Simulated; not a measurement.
**What do other settings change for generalised stacking fault on (110) of BePd (80 atoms)?**

The cell holds 80 atoms: 40 Be and 40 Pd. Cell: a = 5.626 Å, b = 7.956 Å, c = 19.979 Å, α = 90.0°, β = 84.6°, γ = 90.0°. It derives from BePd (CsCl-type). CsCl-type BePd (a = 2.813 Å), cell with z along [110], 2 x 2 x 5 periods; the third cell vector is tilted by 0.667 of [001] and lengthened by 0 Å, so the cell holds one fault; displaced by a Gaussian of 0.01 Å.

Geometry: as built.

Reference run: Kohn-Sham DFT, PBE, PAW (set soft_2), plane waves, cutoff 420 eV, k-mesh 4×3×1, fermi-dirac smearing of 0.1 eV.

```
r.m.s. force component                           : 0.4284 eV/Å
pressure                                         : 4.766 GPa
spacing of highest filled and lowest empty level : 0.0082 eV
SCF cycles                                       : 8
time                                             : 1.8 min on 4 threads of Intel Xeon 6975P-C (Granite Rapids), shared host
```

Variants, in no order:
A. Γ point alone
B. support functions low
C. functional PBEsol
D. cutoff 500 eV

**Question.** Rank the variants by how far their forces lie from the reference's, least first.

D, B, C, A.

```csv
variant,"Δ force, r.m.s. (meV/Å)",share of r.m.s. force (%)
D. cutoff 500 eV,0.106,0.0247
B. support functions low,0.729,0.170
C. functional PBEsol,8.96,2.09
A. Γ point alone,175,40.9
```

The cell is under 6 Å thick along one periodic direction, so every atom has periodic images of itself close by, which move with it and show among its neighbours and in g(r).

[Logs are printed without paths, hosts, clocks, repeated set-up lines and the standing remarks that a program may print on its own settings, such as how far it seeks lower states.]

[Hosts, paths, dates, database ids (printed as entryN), source tags and the programs' standing remarks are cut or masked in the printed files.]
